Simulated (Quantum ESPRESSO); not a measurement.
## BP (P6_3mc): phonons by level of theory

Aim: how far do the phonons of BP (P6_3mc) hang on the functional and the potentials?

Calculated with Quantum ESPRESSO 7.5; DFT LDA, scalar-relativistic, plane waves, PseudoDojo norm-conserving pseudopotentials.

## (1) Starting point

It takes space group P6_3mc (No. 186, hexagonal). Conventional cell: a = 3.188 Å, b = 3.188 Å, c = 5.290 Å, α = 90.00°, β = 90.00°, γ = 120.00°. B has 4 P at 1.96 to 1.98 Å nearest. Nearest to P lie 4 B at 1.96 to 1.98 Å. Farther neighbours are not listed.

## (2) A probe with smearing

A cheap run with smearing and empty bands tells whether the crystal has a gap, which decides between fixed occupations and smearing later on.

probe.in

```
&control
   calculation = 'scf'
   prefix = 'x'
   outdir = './tmp'
   pseudo_dir = './pseudo'
   tprnfor = .true.
   tstress = .true.
   verbosity = 'high'
/
&system
   ibrav = 4
   celldm(1) = 6.02504336
   celldm(3) = 1.65920634
   nat = 4
   ntyp = 2
   ecutwfc = 76.0
   occupations = 'smearing'
   smearing = 'gaussian'
   degauss = 0.01
/
&electrons
   conv_thr = 1.0d-07
   mixing_beta = 0.7
   electron_maxstep = 100
/
ATOMIC_SPECIES
 B      10.8100  B.upf
 P      30.9738  P.upf
ATOMIC_POSITIONS crystal
 B      0.666666670   0.333333330   0.500407340
 B      0.333333330   0.666666670   0.000407340
 P      0.666666670   0.333333330   0.874592660
 P      0.333333330   0.666666670   0.374592660
K_POINTS automatic
 6 6 4 0 0 0
```

On the command line:

```bash
$ OMP_NUM_THREADS=1 mpirun -n 8 pw.x -nk 8 -in probe.in > probe.out
```

Log:

```text
[banners, grids, parts of the stress and lines that vanish by symmetry left out]
Program PWSCF v.7.5
     bravais-lattice index     =            4
     lattice parameter (alat)  =       6.0250  a.u.
[...]
kinetic-energy cutoff     =      76.0000  Ry
     charge density cutoff     =     304.0000  Ry
     scf convergence threshold =      1.0E-07
[...]
Exchange-correlation= SLA  PW   NOGX NOGC
                           (   1   4   0   0   0   0   0)
[...]
12 Sym. Ops. (no inversion) found ( 6 have fractional translation)
[...]
(     0          1          0      )
                  (     0          0          1      )
[...]
(  0.0000000  1.0000000  0.0000000 )
                  (  0.0000000  0.0000000  1.0000000 )
[...]
(     0         -1          0      )       (  0.0000000 )
[...]
(     0          0          1      )
[...]
( -0.8660254 -0.5000000  0.0000000 )
                  (  0.0000000  0.0000000  1.0000000 )
[...]
number of k points=    21  Gaussian smearing, width (Ry)=  0.0100
[...]
End of self-consistent calculation
[...]
the Fermi energy is     9.8353 ev
!    total energy              =     -39.77813461 Ry
[...]
convergence has been achieved in   6 iterations
[...]
atom    1 type  1   force =     0.00000000    0.00000000   -0.00082104
     atom    2 type  1   force =     0.00000000    0.00000000   -0.00082104
     atom    3 type  2   force =     0.00000000    0.00000000    0.00082104
     atom    4 type  2   force =     0.00000000    0.00000000    0.00082104
[...]
Total force =     0.001642     Total SCF correction =     0.000003
[...]
total   stress  (Ry/bohr**3)                   (kbar)     P=      -49.84
[...]
XML data file, charge density, pseudopotentials, collected wavefunctions

   JOB DONE.
```

The job ended after 2.2 s (8 MPI ranks of Arm Neoverse V2, shared host; 17 s of CPU time).

This step gave:

| Property | Result |
| --- | --- |
| volume per atom | 11.64 Å³ |
| pressure | -4.984 GPa |
| gap on the k-mesh | 0.9257 eV |

A gap of 0.93 eV opens on this mesh, so the crystal is taken as an insulator; the start stands at -5.0 GPa.

## (3) Relaxing the cell and atoms

The relaxation runs at a cutoff a fifth above that of the response, since stress converges more slowly with the basis than frequencies do. Forces and stress are brought to rest with tight thresholds.

relax.in

```
&control
   calculation = 'vc-relax'
   prefix = 'x'
   outdir = './tmp'
   pseudo_dir = './pseudo'
   tprnfor = .true.
   tstress = .true.
   forc_conv_thr = 2.0d-05
   etot_conv_thr = 1.0d-07
   nstep = 40
/
&system
   ibrav = 4
   celldm(1) = 6.02504336
   celldm(3) = 1.65920634
   nat = 4
   ntyp = 2
   ecutwfc = 91
   occupations = 'fixed'
   nbnd = 10
/
&electrons
   conv_thr = 1.0d-11
   mixing_beta = 0.7
   electron_maxstep = 100
/
&ions
/
&cell
   press_conv_thr = 0.2
/
ATOMIC_SPECIES
 B      10.8100  B.upf
 P      30.9738  P.upf
ATOMIC_POSITIONS crystal
 B      0.666666670   0.333333330   0.500407340
 B      0.333333330   0.666666670   0.000407340
 P      0.666666670   0.333333330   0.874592660
 P      0.333333330   0.666666670   0.374592660
K_POINTS automatic
 9 9 6 0 0 0
```

On the command line:

```bash
$ OMP_NUM_THREADS=1 mpirun -n 8 pw.x -nk 8 -in relax.in > relax.out
```

Log:

```text
[banners, grids, parts of the stress and lines that vanish by symmetry left out]
[banner, memory and clock lines left out]
Program PWSCF v.7.5

[...]
kinetic-energy cutoff     =      91.0000  Ry
     charge density cutoff     =     364.0000  Ry
     scf convergence threshold =      1.0E-11
[...]
energy convergence thresh.=      1.0E-07
     force convergence thresh. =      2.0E-05
     press convergence thresh. =      2.0E-01
     Exchange-correlation= SLA  PW   NOGX NOGC
                           (   1   4   0   0   0   0   0)
[...]
12 Sym. Ops. (no inversion) found ( 6 have fractional translation)
[...]
number of k points=    48
[...]
End of self-consistent calculation
[...]
highest occupied, lowest unoccupied level (ev):     9.3690   10.2973
!    total energy              =     -39.77968902 Ry
[...]
convergence has been achieved in  12 iterations
[...]
atom    1 type  1   force =     0.00000000    0.00000000   -0.00030706
     atom    2 type  1   force =     0.00000000    0.00000000   -0.00030706
     atom    3 type  2   force =     0.00000000    0.00000000    0.00030706
     atom    4 type  2   force =     0.00000000   -0.00000000    0.00030706
     Total force =     0.000614     Total SCF correction =     0.000000
[...]
total   stress  (Ry/bohr**3)                   (kbar)     P=      -50.38
[...]
number of bfgs steps    =   0
[...]
CELL_PARAMETERS (alat=  6.02504336)
[...]
ATOMIC_POSITIONS (crystal)
B                0.6666666700        0.3333333300        0.5003766241
B                0.3333333300        0.6666666700        0.0003766241
P                0.6666666700        0.3333333300        0.8746233759
P                0.3333333300        0.6666666700        0.3746233759
[...]
New effective cutoffs (rho, wfc):  369.96   92.59
[...]
End of self-consistent calculation
[...]
highest occupied, lowest unoccupied level (ev):     9.7321   10.5563
!    total energy              =     -39.78130096 Ry
[...]
convergence has been achieved in   8 iterations
[...]
atom    1 type  1   force =     0.00000000    0.00000000    0.00046992
     atom    2 type  1   force =     0.00000000    0.00000000    0.00046992
     atom    3 type  2   force =     0.00000000   -0.00000000   -0.00046992
     atom    4 type  2   force =    -0.00000000    0.00000000   -0.00046992
     Total force =     0.000940     Total SCF correction =     0.000000
[...]
total   stress  (Ry/bohr**3)                   (kbar)     P=       -8.00
[...]
number of bfgs steps    =   1
[...]
CELL_PARAMETERS (alat=  6.02504336)
[...]
ATOMIC_POSITIONS (crystal)
[...]
New effective cutoffs (rho, wfc):  371.16   92.88
[...]
End of self-consistent calculation
[...]
highest occupied, lowest unoccupied level (ev):     9.8035   10.6018
!    total energy              =     -39.78134008 Ry
[...]
convergence has been achieved in   9 iterations
[...]
atom    1 type  1   force =    -0.00000000   -0.00000000    0.00016456
     atom    2 type  1   force =    -0.00000000   -0.00000000    0.00016456
     atom    3 type  2   force =    -0.00000000    0.00000000   -0.00016456
     atom    4 type  2   force =     0.00000000   -0.00000000   -0.00016456
     Total force =     0.000329     Total SCF correction =     0.000000
[...]
total   stress  (Ry/bohr**3)                   (kbar)     P=        0.34
[...]
number of bfgs steps    =   2
[...]
CELL_PARAMETERS (alat=  6.02504336)
[...]
ATOMIC_POSITIONS (crystal)
[...]
New effective cutoffs (rho, wfc):  371.14   92.87
[...]
End of self-consistent calculation
[...]
highest occupied, lowest unoccupied level (ev):     9.8017   10.5990
!    total energy              =     -39.78134029 Ry
[...]
convergence has been achieved in   6 iterations
[...]
atom    1 type  1   force =    -0.00000000   -0.00000000    0.00007345
     atom    2 type  1   force =     0.00000000   -0.00000000    0.00007345
     atom    3 type  2   force =    -0.00000000    0.00000000   -0.00007345
     atom    4 type  2   force =     0.00000000    0.00000000   -0.00007345
     Total force =     0.000147     Total SCF correction =     0.000000
[...]
total   stress  (Ry/bohr**3)                   (kbar)     P=        0.02
[...]
number of bfgs steps    =   3
[...]
CELL_PARAMETERS (alat=  6.02504336)
[...]
ATOMIC_POSITIONS (crystal)
[...]
New effective cutoffs (rho, wfc):  371.15   92.87
[...]
End of self-consistent calculation
[...]
highest occupied, lowest unoccupied level (ev):     9.8019   10.5982
!    total energy              =     -39.78134032 Ry
[...]
convergence has been achieved in   4 iterations
[...]
atom    1 type  1   force =    -0.00000000   -0.00000000    0.00000735
     atom    2 type  1   force =    -0.00000000   -0.00000000    0.00000735
     atom    3 type  2   force =     0.00000000   -0.00000000   -0.00000735
     atom    4 type  2   force =     0.00000000    0.00000000   -0.00000735
     Total force =     0.000015     Total SCF correction =     0.000000
[...]
total   stress  (Ry/bohr**3)                   (kbar)     P=       -0.02
[...]
bfgs converged in   5 scf cycles and   4 bfgs steps
[...]
End of BFGS Geometry Optimization
     Final enthalpy           =     -39.7813403224 Ry
     File ./tmp/x.bfgs deleted, as requested
[...]
CELL_PARAMETERS (alat=  6.02504336)
[...]
ATOMIC_POSITIONS (crystal)
[...]
P                0.6666666700        0.3333333300        0.8745412661
P                0.3333333300        0.6666666700        0.3745412661
[...]
Final scf calculation at the relaxed structure.
[...]
kinetic-energy cutoff     =      91.0000  Ry
     charge density cutoff     =     364.0000  Ry
     scf convergence threshold =      2.1E-13
[...]
press convergence thresh. =      2.0E-01
     Exchange-correlation= SLA  PW   NOGX NOGC
                           (   1   4   0   0   0   0   0)
[...]
12 Sym. Ops. (no inversion) found ( 6 have fractional translation)
[...]
number of k points=    48
[...]
c_bands:  1 eigenvalues not converged
     c_bands:  1 eigenvalues not converged
     c_bands:  1 eigenvalues not converged
     c_bands:  2 eigenvalues not converged
     c_bands:  1 eigenvalues not converged
[...]
End of self-consistent calculation
[...]
highest occupied, lowest unoccupied level (ev):     9.8020   10.5982
!    total energy              =     -39.78133641 Ry
[...]
convergence has been achieved in  15 iterations
[...]
atom    1 type  1   force =     0.00000000    0.00000000    0.00000753
     atom    2 type  1   force =    -0.00000000   -0.00000000    0.00000753
     atom    3 type  2   force =    -0.00000000   -0.00000000   -0.00000753
     atom    4 type  2   force =     0.00000000    0.00000000   -0.00000753
     Total force =     0.000015     Total SCF correction =     0.000000
[...]
total   stress  (Ry/bohr**3)                   (kbar)     P=       -0.02
[...]
XML data file, charge density, pseudopotentials, collected wavefunctions
```

Run time: 27 s. Hardware: 8 MPI ranks.

The steps of the relaxation:

| step | energy less that of the first step (eV) | largest force (eV/Å) | pressure (GPa) | volume (Å³) |
| --- | --- | --- | --- | --- |
| 1 | 0.0000 | 0.0079 | -5.04 | 46.57 |
| 2 | -0.0219 | 0.0121 | -0.80 | 45.39 |
| 3 | -0.0225 | 0.0042 | 0.03 | 45.17 |
| 4 | -0.0225 | 0.0019 | 0.00 | 45.18 |
| 5 | -0.0225 | 0.0002 | 0.00 | 45.18 |
| 6 | -0.0224 | 0.0002 | 0.00 | 45.18 |

| conventional cell, symmetrised | before | after | change |
| --- | --- | --- | --- |
| a (Å) | 3.188 | 3.156 | -1.0 % |
| b (Å) | 3.188 | 3.156 | -1.0 % |
| c (Å) | 5.290 | 5.237 | -1.0 % |
| volume (Å³/atom) | 11.64 | 11.29 | -3.0 % |

The relaxed structure:

```
CELL_PARAMETERS angstrom
3.15607 0.00000 0.00000
-1.57803 2.73323 0.00000
0.00000 0.00000 5.23706
ATOMIC_POSITIONS crystal
B 0.66667 0.33333 0.50046
B 0.33333 0.66667 0.00046
P 0.66667 0.33333 0.87454
P 0.33333 0.66667 0.37454
```

The last row of the table of steps is pw.x's closing run on a basis chosen anew for the final cell, so its energy can jump.

Numbers from this step:

```yaml
volume_per_atom: 11.29 Å³
pressure: -0.002333 GPa
gap_on_the_k_mesh: 0.7962 eV
```

The volume changes by -3.0 % from the cell with which this run began.

## (4) Self-consistent run for the response

The response is built on this ground state, so it is converged far tighter than an energy would need. With a gap, occupations are fixed, which also allows the response to an electric field.

scf.in

```
&control
   calculation = 'scf'
   prefix = 'x'
   outdir = './tmp'
   pseudo_dir = './pseudo'
   tprnfor = .true.
   tstress = .true.
/
&system
   ibrav = 4
   celldm(1) = 5.96410117
   celldm(3) = 1.65936338
   nat = 4
   ntyp = 2
   ecutwfc = 76.0
   occupations = 'fixed'
   nbnd = 10
/
&electrons
   conv_thr = 1.0d-12
   mixing_beta = 0.7
   electron_maxstep = 100
/
ATOMIC_SPECIES
 B      10.8100  B.upf
 P      30.9738  P.upf
ATOMIC_POSITIONS crystal
 B      0.666666667   0.333333333   0.500458734
 B      0.333333333   0.666666667   0.000458734
 P      0.666666667   0.333333333   0.874541266
 P      0.333333333   0.666666667   0.374541266
K_POINTS automatic
 9 9 6 0 0 0
```

On the command line:

```bash
$ OMP_NUM_THREADS=1 mpirun -n 8 pw.x -nk 8 -in scf.in > scf.out
```

Log:

```text
[banners, grids, parts of the stress and lines that vanish by symmetry left out]
[banner, memory and clock lines left out]
Program PWSCF v.7.5

[...]
kinetic-energy cutoff     =      76.0000  Ry
     charge density cutoff     =     304.0000  Ry
     scf convergence threshold =      1.0E-12
[...]
Exchange-correlation= SLA  PW   NOGX NOGC
                           (   1   4   0   0   0   0   0)
[...]
12 Sym. Ops. (no inversion) found ( 6 have fractional translation)
[...]
number of k points=    48
[...]
End of self-consistent calculation
[...]
highest occupied, lowest unoccupied level (ev):     9.8022   10.5983
!    total energy              =     -39.78122483 Ry
[...]
convergence has been achieved in  12 iterations
[...]
atom    1 type  1   force =     0.00000000   -0.00000000    0.00000906
     atom    2 type  1   force =    -0.00000000    0.00000000    0.00000906
     atom    3 type  2   force =     0.00000000    0.00000000   -0.00000906
     atom    4 type  2   force =     0.00000000   -0.00000000   -0.00000906
     Total force =     0.000018     Total SCF correction =     0.000000
[...]
total   stress  (Ry/bohr**3)                   (kbar)     P=       -0.46
[...]
XML data file, charge density, pseudopotentials, collected wavefunctions
```

Wall time 5.1 s (8 MPI ranks).

This step gave:

* pressure: -0.04600 GPa
* gap on the k-mesh: 0.7961 eV

The cell stands at -0.046 GPa, close enough for phonons.

(Continued in part 2 of 5.)

[Host names and launcher messages were left out of these logs when they were recorded.]

[Logs are printed without paths, hosts, clocks, repeated set-up lines and the standing remarks that a program may print on its own settings, such as how far it seeks lower states.]

[Hosts, paths, dates, database ids (printed as entryN), source tags and the programs' standing remarks are cut or masked in the printed files.]
